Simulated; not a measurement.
# GdSi2Ni: parallel and opposed starts

A self-consistent run ends on one state, which hangs on the start. Several orders of GdSi2Ni are therefore started and their energies compared.

Calculated with an electronic-structure code; PBEsol with U = 6 eV on Gd f; plane-wave spin-polarised DFT, collinear, default PAW files, self-consistent single point.

**1. The structure**

The structure is orthorhombic, space group Cmcm (No. 63). The conventional cell has a = 4.037 Å, b = 16.333 Å, c = 3.976 Å, α = 90.00°, β = 90.00°, γ = 90.00°. Nearest to Gd lie 10 Si at 3.03 to 3.14 Å and 4 Ni at 3.07 Å. Si has 1 Ni at 2.26 Å and 2 Si at 2.39 Å and 6 Gd at 3.03 to 3.14 Å nearest. Nearest to Si lie 4 Ni at 2.30 to 2.32 Å and 4 Si at 2.83 Å and 4 Gd at 3.07 to 3.10 Å. Nearest to Ni lie 5 Si at 2.26 to 2.32 Å and 4 Gd at 3.07 Å. Farther neighbours are not listed.

**2. Order 1, typed as ferro ++++**

A self-consistent run from these starting moments shows which magnetic state they lead to.

All moments start parallel, the simplest order.

Contents of input.yaml:

```yaml
crystal:
  lattice:
    - [2.01828799, -8.16641116, 0.0]
    - [2.01828799, 8.16641116, 0.0]
    - [0.0, 0.0, 3.97649394]
  atoms:
    - { symbol: Gd, position: [0.89363807, 0.10636193, 0.25], spin: 7.0 }
    - { symbol: Gd, position: [0.10636193, 0.89363807, 0.75], spin: 7.0 }
    - { symbol: Si, position: [0.54064937, 0.45935063, 0.25] }
    - { symbol: Si, position: [0.45935063, 0.54064937, 0.75] }
    - { symbol: Si, position: [0.24980478, 0.75019522, 0.25] }
    - { symbol: Si, position: [0.75019522, 0.24980478, 0.75] }
    - { symbol: Ni, position: [0.67926874, 0.32073126, 0.25], spin: 1.0 }
    - { symbol: Ni, position: [0.32073126, 0.67926874, 0.75], spin: 1.0 }
magnetization:
  spin_polarized: true
kpoints:
  mp_grid: { grid: [10, 10, 8] }
hamiltonian:
  xc: pbesol
  hubbard:
    sites: [{ species: Gd, l: f, u_eff: 6.0 }]
    projectors: ortho-atomic
scf:
  occupations: { method: fermi_dirac, width: 0.1 }
  lower_state_search: "off"
checkpoint:
  write: ground.run
  compress: false
  write_wavefunctions: false
  write_every: 100000
```

Started as:

```bash
dft run input.yaml --threads 4 --pin off --max-ram 8192MiB --backend cpu --events-out ev --progress --plain --runs-dir out
```

Numbers of over 12 decimals in the logs are rounded to 6 here.

The log of the run:

```text
basis.fft_grid_basis auto: the FFT boxes are laid along the combinations [[1, 1, 0], [0, 1, 0], [0, 0, 1]] of the cell's own vectors, 4.037, 8.412 and 3.976 Å long. The dense box has 27×60×27 points. Along the cell's own vectors, as sized, it would have 60×60×27, 2.22 times as many. Of the 8 symmetry operations that the crystal satisfies within crystal.symmetry.tolerance (time reversal apart; of a slab, those that ke [...]
Engine: dft, aarch64-unknown-linux-gnu
Pseudopotentials: kind: paw
Pseudopotential: Gd, paw, valence charge 18, recommended cutoff 420 eV (normal), Gd.paw
Pseudopotential: Si, paw, valence charge 4, recommended cutoff 420 eV (normal), Si.paw
Pseudopotential: Ni, paw, valence charge 18, recommended cutoff 420 eV (normal), Ni.paw
Functional definition: PBEsol
  exchange = pbesol_x
  correlation = pbesol_c
Crystal: 8 atoms, lattice volume = 131.082 Å³
Basis set: ecut = 420 eV, 2581 PW (Γ), FFT grids on a1+a2, a2, a3
Bands: 63, of which v1, the nominal top of the filled ones, is band 44 counted from 1 (43 counted from 0)
Symmetry: 8 space group operations
Space group: Cmcm (ITA 63), of the structure as read, at distance tolerance 5.1e-5 Å
Magnetic group: BNS 63.457 (UNI 555), of the structure as read, at distance tolerance 5.1e-5 Å
k-points: 155 of 800
Non-local potential: Gd, projectors of the file, l = 0: 3, l = 1: 2, l = 2: 2, l = 3: 3
Non-local potential: Si, projectors of the file, l = 0: 2, l = 1: 2, l = 2: 2
Non-local potential: Ni, projectors of the file, l = 0: 3, l = 1: 2, l = 2: 3, l = 3: 1
PAW form: soft (Blöchl's): semilocal exchange-correlation on the pseudo side does not see the compensation charge
PAW frozen core: Gd, regenerated for the run's functional, and the local potential with it (the file was generated under x = pbe(κ = 0.804, μ = 0.219515), c = pbe(β = 0.066725))
PAW frozen core: Si, regenerated for the run's functional, and the local potential with it (the file was generated under x = pbe(κ = 0.804, μ = 0.219515), c = pbe(β = 0.066725))
PAW frozen core: Ni, regenerated for the run's functional, and the local potential with it (the file was generated under x = pbe(κ = 0.804, μ = 0.219515), c = pbe(β = 0.066725))
PAW one-centre angular grid: Gd, 590 points (default); XC on 64 Gauss nodes
PAW one-centre angular grid: Si, 110 points (default); XC on 64 Gauss nodes
PAW one-centre angular grid: Ni, 590 points (default); XC on 64 Gauss nodes
Initial density: superposition of atomic densities (chi_scale 0.1, normalization cell, long waves kept (reshape's long-wave potential 0.17 eV rms))
Starting moments: Σ|m| = 16 μB on 4 of 8 sites
Initial wavefunctions: pseudopotential atomic-orbital guess
Functional: x = pbesol(κ = 0.804, μ = 0.123457), c = pbesol(β = 0.046)
SCF iter   1: F=—  HF=-32554.888722 eV  |F-HF|=—  |Δ(HF+E_count)|=         —  Δρ=2.13e-1 (↑1.96e-1 ↓2.13e-1)  dr2=2.24e1  dr2_m=4.45e1  M=15.165 μB ∫|m|=15.619 μB  β_m=0.30  ethr=3.10e-3  ⟨swp⟩=6.4  Hψ=76973  notcnv=0
preconditioner: auto → Kerker (q_TF=auto, 2.553 Å⁻¹)  [metal: Δε(μ)=0.001 eV  Ē_g=10.364 eV  σ=0.100 eV  W_gap=0.00  n_scr=44 (ndim 8)  ℏωp=26.7 eV  f_vac=0.000  D(μ)=3.03/eV (n_scr^D=18)]
spin=Collinear: Kerker preconditioning applied to the charge; magnetization (m = ρ↑ − ρ↓) channel mixes plain (no charge-response kernel on spin).
SCF iter   2: F=—  HF=-32556.687620 eV  |F-HF|=—  |Δ(HF+E_count)|=    1.80e0  Δρ=1.69e-1 (↑1.26e-1 ↓1.69e-1)  dr2=9.58e0  dr2_m=2.41e1  M=14.828 μB ∫|m|=15.181 μB  β_m=0.30  ethr=3.10e-3  ⟨swp⟩=3.2  Hψ=45629  notcnv=0  defer=1210
SCF iter   3: F=—  HF=-32557.423226 eV  |F-HF|=—  |Δ(HF+E_count)|=   7.36e-1  Δρ=1.10e-1 (↑9.38e-2 ↓1.10e-1)  dr2=2.15e0  dr2_m=1.23e1  M=14.758 μB ∫|m|=15.118 μB  β_m=0.30  ethr=3.10e-3  ⟨swp⟩=3.5  Hψ=39875  notcnv=0  defer=1327
SCF iter   4: F=—  HF=-32558.005778 eV  |F-HF|=—  |Δ(HF+E_count)|=   5.83e-1  Δρ=7.63e-2 (↑7.47e-2 ↓7.63e-2)  dr2=2.42e-1  dr2_m=6.83e0  M=14.667 μB ∫|m|=15.022 μB  β_m=0.30  ethr=2.44e-3  ⟨swp⟩=3.6  Hψ=34723  notcnv=0  defer=1308
SCF iter   5: F=—  HF=-32558.373360 eV  |F-HF|=—  |Δ(HF+E_count)|=   3.68e-1  Δρ=5.61e-2 (↑5.61e-2 ↓5.50e-2)  dr2=8.05e-2  dr2_m=3.69e0  M=14.583 μB ∫|m|=14.928 μB  β_m=0.30  ethr=2.75e-4  ⟨swp⟩=2.7  Hψ=37515  notcnv=0  defer=1256
SCF iter   6: F=—  HF=-32558.601084 eV  |F-HF|=—  |Δ(HF+E_count)|=   2.28e-1  Δρ=4.06e-2 (↑4.06e-2 ↓3.81e-2)  dr2=6.63e-2  dr2_m=1.85e0  M=14.522 μB ∫|m|=14.856 μB  β_m=0.30  ethr=9.15e-5  ⟨swp⟩=2.6  Hψ=37423  notcnv=0  defer=1265
SCF iter   7: F=—  HF=-32558.715475 eV  |F-HF|=—  |Δ(HF+E_count)|=   1.14e-1  Δρ=2.97e-2 (↑2.97e-2 ↓2.73e-2)  dr2=5.09e-2  dr2_m=9.65e-1  M=14.469 μB ∫|m|=14.792 μB  β_m=0.30  ethr=7.54e-5  ⟨swp⟩=2.0  Hψ=25223  notcnv=0  defer=1265
Mixer restart at iter 7: flushing history
spin-set hold released at iteration 7 (site moments contracting): the magnetisation degrees of freedom join the quasi-Newton model from the next iteration; the mixer history was flushed
SCF iter   8: F=—  HF=-32558.773346 eV  |F-HF|=—  |Δ(HF+E_count)|=   5.79e-2  Δρ=2.05e-2 (↑2.05e-2 ↓2.05e-2)  dr2=1.98e-3  dr2_m=5.04e-1  M=14.424 μB ∫|m|=14.736 μB  β_m=0.65  ethr=5.78e-5  ⟨swp⟩=2.3  Hψ=29860  notcnv=0  defer=1265
SCF iter   9: F=—  HF=-32559.054629 eV  |F-HF|=—  |Δ(HF+E_count)|=   2.81e-1  Δρ=2.64e-2 (↑2.64e-2 ↓2.24e-2)  dr2=2.25e0  dr2_m=5.57e-3  M=14.298 μB ∫|m|=14.580 μB  β_m=0.65  ethr=2.25e-6  ⟨swp⟩=4.4  Hψ=60972  notcnv=0  defer=1268
SCF iter  10: F=—  HF=-32558.843319 eV  |F-HF|=—  |Δ(HF+E_count)|=   2.11e-1  Δρ=3.01e-3 (↑8.63e-4 ↓3.01e-3)  dr2=1.20e-2  dr2_m=2.31e-3  M=14.288 μB ∫|m|=14.557 μB  β_m=0.82  ethr=2.25e-6  ⟨swp⟩=4.1  Hψ=59129  notcnv=0  defer=1328
SCF iter  11: F=—  HF=-32558.843158 eV  |F-HF|=—  |Δ(HF+E_count)|=   1.61e-4  Δρ=1.21e-3 (↑3.78e-4 ↓1.21e-3)  dr2=1.49e-3  dr2_m=4.94e-4  M=14.278 μB ∫|m|=14.540 μB  β_m=0.81  ethr=2.25e-6  ⟨swp⟩=2.1  Hψ=32675  notcnv=0  defer=1328
SCF iter  12: F=—  HF=-32558.842837 eV  |F-HF|=—  |Δ(HF+E_count)|=   3.21e-4  Δρ=3.02e-4 (↑3.02e-4 ↓1.09e-4)  dr2=6.29e-5  dr2_m=4.60e-5  M=14.270 μB ∫|m|=14.528 μB  β_m=0.74  ethr=1.69e-6  ⟨swp⟩=2.0  Hψ=32352  notcnv=0  defer=1328
SCF iter  13: F=—  HF=-32558.842819 eV  |F-HF|=—  |Δ(HF+E_count)|=   1.82e-5  Δρ=2.93e-4 (↑2.93e-4 ↓2.16e-4)  dr2=2.60e-4  dr2_m=2.13e-6  M=14.268 μB ∫|m|=14.526 μB  β_m=0.87  ethr=7.14e-8  ⟨swp⟩=2.0  Hψ=30350  notcnv=0  defer=1322
SCF iter  14: F=—  HF=-32558.842798 eV  |F-HF|=—  |Δ(HF+E_count)|=   2.13e-5  Δρ=9.24e-6 (↑9.24e-6 ↓7.30e-6)  dr2=7.73e-7  dr2_m=1.09e-8  M=14.268 μB ∫|m|=14.526 μB  β_m=0.89  ethr=7.14e-8  ⟨swp⟩=2.0  Hψ=23111  notcnv=0  defer=1322
SCF iter  15: F=—  HF=-32558.842798 eV  |F-HF|=—  |Δ(HF+E_count)|=   4.46e-9  Δρ=5.07e-6 (↑5.07e-6 ↓4.02e-6)  dr2=2.20e-7  dr2_m=1.73e-9  M=14.268 μB ∫|m|=14.526 μB  β_m=0.94  ethr=8.79e-10  ⟨swp⟩=2.2  Hψ=25988  notcnv=0  defer=1322
SCF iter  16: F=-32558.842798 eV  HF=-32558.842798 eV  |F-HF|=4.49e-8  |Δ(HF+E_count)|=   1.71e-8  Δρ=3.41e-6 (↑2.76e-6 ↓3.41e-6)  dr2=4.75e-8  dr2_m=1.62e-10  M=14.268 μB ∫|m|=14.526 μB  ethr=1.14e-10  ⟨swp⟩=2.2  Hψ=34557  notcnv=0
SCF 1 converged in 16 iterations: F = -32558.842798 eV  dr2 = 4.75e-8
  greatest PAW one-centre occupation: 1.001 electrons in one spin orbital (limit 2), on the Ni atom at site 7 (counted from 0), in its partial waves of l = 1
SCF converged after 16 iterations
Magnetization: 14.2683 μB (51.1342 up, 36.8658 down)
Absolute magnetization: 14.5372 μB (∫|ρ↑−ρ↓|, with the PAW one-centre terms)
Spin contamination: 0.0982 ħ² per cell (⟨S²⟩ above its minimum at these occupations)
Per-site moments (μB) at R_I (Å): [(7.064556, 1.249713), (7.064556, 1.249713), (-0.018128, 0.933919), (-0.018128, 0.933919), (-0.015108, 0.949206), (-0.015108, 0.949206), (-0.000723774, 0.933919), (-0.000723774, 0.933919)]
Free energy (F): -32558.842798 eV
Harris-Foulkes:  -32558.842798 eV  (|F-HF|=4.49e-8)
Internal energy: -32558.743031 eV  (E = F + TS)
E sigma→0 (E₀):  -32558.792914 eV
Entropy (-TS):   -0.099767 eV (-12.471 meV/atom)
Fermi energy:    13.716403 eV
--- Per-component energies (eV) ---
  E_band       = -666.598438
  E_kinetic    = 1554.901525
  E_local      = -14178.866187  (includes V_loc(G=0)·N_el)
  E_nonlocal   = 1942.785378
  E_hartree    = 6120.877177
  E_xc         = -862.780882
  E_vxc        = -926.335939  (∫ρ·V_xc dr)
  E_hubbard    = 0.219424  (on-site DFT+U / exact-exchange correction)
  E_vhub       = -41.689693  (the Hubbard potential's part of the band-sum identity)
  E_paw        = -17872.375285  (= ΣΔE_a)
  E_vpaw       = -1259.176838  (= ΣTr[D̂ρ^β])
  E_aug_tail   = 0.001039  (compensation charges beyond the density's cutoff)
  E_ewald      = -9265.348381
  E_core_change = 1.843162  (= ΣΔE_core)
  E_smearing   = -0.099767  (= −TS)
  E_closure    = 0.000000  (closes the sum)
  Σ components = -32558.842798   (vs F -32558.842798, Δ=0.00e0)
Occupation matrices written to <dir>
```

The job ended after 81 s (4 threads of Arm Neoverse V1, shared host; peak memory 2.2 GiB; 5 min of CPU time).

In the SCF lines HF is the Harris–Foulkes energy and dr2 the Hartree energy of the density residual, in eV; the loop may stop once dr2 is under the threshold and the program's other checks hold. Hψ counts applications of the Hamiltonian.

Site moment by atom:

| atom | site moment (μB) |
| --- | --- |
| Gd1 | 7.06 |
| Gd2 | 7.06 |
| Si3 | -0.02 |
| Si4 | -0.02 |
| Si5 | -0.02 |
| Si6 | -0.02 |
| Ni7 | 0.00 |
| Ni8 | 0.00 |

The run ends ferromagnetic, with moments up to 7.06 μB; some typed moments fell under 0.15 μB.

**3. Run 2 (antiferro +−+−)**

Opposed moments come next; the k mesh has the same density, so that energies compare.

input.yaml, the sections that differ from step 2:

```yaml
crystal:
  lattice:
    - [2.01828799, -8.16641116, 0.0]
    - [2.01828799, 8.16641116, 0.0]
    - [0.0, 0.0, 3.97649394]
  atoms:
    - { symbol: Gd, position: [0.89363807, 0.10636193, 0.25], spin: 7.0 }
    - { symbol: Gd, position: [0.10636193, 0.89363807, 0.75], spin: -7.0 }
    - { symbol: Si, position: [0.54064937, 0.45935063, 0.25] }
    - { symbol: Si, position: [0.45935063, 0.54064937, 0.75] }
    - { symbol: Si, position: [0.24980478, 0.75019522, 0.25] }
    - { symbol: Si, position: [0.75019522, 0.24980478, 0.75] }
    - { symbol: Ni, position: [0.67926874, 0.32073126, 0.25], spin: 1.0 }
    - { symbol: Ni, position: [0.32073126, 0.67926874, 0.75], spin: -1.0 }
# magnetization, kpoints, hamiltonian, scf, checkpoint: as in step 2
```

The log of the run:

```text
[...]
Crystal: 8 atoms, lattice volume = 131.082 Å³
Basis set: ecut = 420 eV, 2581 PW (Γ), FFT grids on a1+a2, a2, a3
Bands: 63, of which v1, the nominal top of the filled ones, is band 44 counted from 1 (43 counted from 0)
Symmetry: 4 space group operations
[...]
k-points: 155 of 800 (time reversal used)
[...]
Starting moments: Σ|m| = 16 μB on 4 of 8 sites
Starting magnetic order: antiferromagnet; an inversion exchanges its spin sublattices: spin-degenerate at every k-point
[...]
SCF iter   1: F=—  HF=-32555.161578 eV  |F-HF|=—  |Δ(HF+E_count)|=         —  Δρ=2.04e-1 (↑2.04e-1 ↓2.04e-1)  dr2=2.35e1  dr2_m=4.40e1  M=-0.000 μB ∫|m|=16.002 μB  β_m=0.30  ethr=3.10e-3  ⟨swp⟩=5.7  Hψ=77050  notcnv=0  defer=629
[...]
SCF iter  18: F=-32558.851039 eV  HF=-32558.851039 eV  |F-HF|=7.40e-9  |Δ(HF+E_count)|=   4.10e-9  Δρ=1.27e-6 (↑1.14e-6 ↓1.27e-6)  dr2=7.58e-9  dr2_m=2.65e-11  M=-0.000 μB ∫|m|=14.543 μB  ethr=5.12e-11  ⟨swp⟩=1.0  Hψ=39758  notcnv=0
SCF 1 converged in 18 iterations: F = -32558.851039 eV  dr2 = 7.58e-9
[...]
SCF converged after 18 iterations
an eigenvalue changed by more than its tolerance at an iteration that met the thresholds in force, so the SCF went on 1 time: the last check found none over its tolerance
Magnetization: -0.0000 μB (44.0000 up, 44.0000 down)
Absolute magnetization: 14.5540 μB (∫|ρ↑−ρ↓|, with the PAW one-centre terms)
[...]
Per-site moments (μB) at R_I (Å): [(7.075410, 1.249713), (-7.075409, 1.249713), (0.00595161, 0.933919), (-0.00595167, 0.933919), (0.000148812, 0.949206), (-0.000148785, 0.949206), (-0.00424318, 0.933919), (0.00424228, 0.933919)]
Free energy (F): -32558.851039 eV
[...]
Internal energy: -32558.750152 eV  (E = F + TS)
E sigma→0 (E₀):  -32558.800596 eV
Entropy (-TS):   -0.100888 eV (-12.611 meV/atom)
Fermi energy:    13.712325 eV
[...]
Occupation matrices written to <dir>
```

Run time: 2.9 min. Hardware: 4 threads; peak memory 2.3 GiB.

Site moment by atom:

```
atom  site moment (μB)
 Gd1              7.08
 Gd2             -7.08
 Si3              0.01
 Si4             -0.01
 Si5              0.00
 Si6              0.00
 Ni7              0.00
 Ni8              0.00
```

The run ends antiferromagnetic, with moments up to 7.08 μB; some typed moments fell under 0.15 μB, 1.03 meV an atom below the first run in free energy.

**4. Order 3, typed as antiferro q=(1/2,1/2,1/2) +−+−+−+−**

Wavevectors q are in fractions of the reciprocal vectors of the first cell as typed.

This order needs a doubled cell of 16 atoms.

input.yaml, the sections that differ from step 3:

```yaml
crystal:
  lattice:
    - [4.03657598, -16.33282232, 0.0]
    - [4.03657598, 0.0, 0.0]
    - [2.01828799, -8.16641116, 3.97649394]
  atoms:
    - { symbol: Gd, position: [0.26863807, 0.10636193, 0.25], spin: 7.0 }
    - { symbol: Gd, position: [0.76863807, 0.10636193, 0.25], spin: -7.0 }
    - { symbol: Gd, position: [0.23136193, 0.89363807, 0.75], spin: 7.0 }
    - { symbol: Gd, position: [0.73136193, 0.89363807, 0.75], spin: -7.0 }
    - { symbol: Si, position: [0.91564937, 0.45935063, 0.25] }
    - { symbol: Si, position: [0.41564937, 0.45935063, 0.25] }
    - { symbol: Si, position: [0.58435063, 0.54064937, 0.75] }
    - { symbol: Si, position: [0.08435063, 0.54064937, 0.75] }
    - { symbol: Si, position: [0.62480478, 0.75019522, 0.25] }
    - { symbol: Si, position: [0.12480478, 0.75019522, 0.25] }
    - { symbol: Si, position: [0.87519522, 0.24980478, 0.75] }
    - { symbol: Si, position: [0.37519522, 0.24980478, 0.75] }
    - { symbol: Ni, position: [0.05426874, 0.32073126, 0.25], spin: 1.0 }
    - { symbol: Ni, position: [0.55426874, 0.32073126, 0.25], spin: -1.0 }
    - { symbol: Ni, position: [0.44573126, 0.67926874, 0.75], spin: 1.0 }
    - { symbol: Ni, position: [0.94573126, 0.67926874, 0.75], spin: -1.0 }
kpoints:
  mp_grid: { grid: [5, 10, 10] }
# magnetization, hamiltonian, scf, checkpoint: as in step 3
```

The log of the run:

```text
[...]
Crystal: 16 atoms, lattice volume = 262.165 Å³
Basis set: ecut = 420 eV, 5141 PW (Γ), FFT grids on a1−2a3, a2, a3
Bands: 125, of which v1, the nominal top of the filled ones, is band 88 counted from 1 (87 counted from 0)
Symmetry: 4 space group operations
[...]
k-points: 141 of 500
[...]
Starting moments: Σ|m| = 32 μB on 8 of 16 sites
[...]
Free energy (F): -65117.703537 eV
[...]
Internal energy: -65117.509583 eV  (E = F + TS)
E sigma→0 (E₀):  -65117.606560 eV
Entropy (-TS):   -0.193954 eV (-12.122 meV/atom)
Fermi energy:    13.706564 eV
[...]
Occupation matrices written to <dir>
[key lines of the parts left out:]
SCF converged after 17 iterations
Magnetization: 0.0000 μB (88.0000 up, 88.0000 down)
```

Run time: 2.5 min. Hardware: 4 threads; peak memory 6.3 GiB.

Site moment by atom:

```csv
atom,site moment (μB)
Gd1,7.07
Gd2,-7.07
Gd3,7.07
Gd4,-7.07
Si5,0.01
Si6,-0.01
Si7,0.01
Si8,-0.01
Si9,0.01
Si10,-0.01
Si11,0.01
Si12,-0.01
Ni13,0.00
Ni14,0.00
Ni15,0.00
Ni16,0.00
```

The run ends antiferromagnetic, with moments up to 7.07 μB; some typed moments fell under 0.15 μB, 1.12 meV an atom below the first run in free energy.

(Continued in part 2 of 2.)

[Logs and program files are shortened in this print: banners, set-up blocks, solver, clock and traceback lines can be left out without a mark of their own.]

[Logs are printed without paths, hosts, clocks, repeated set-up lines and the standing remarks that a program may print on its own settings, such as how far it seeks lower states.]

[Hosts, paths, dates, database ids (printed as entryN), source tags and the programs' standing remarks are cut or masked in the printed files.]

[Where a cell is said to come from a database of computed structures, the database is the Materials Project.]
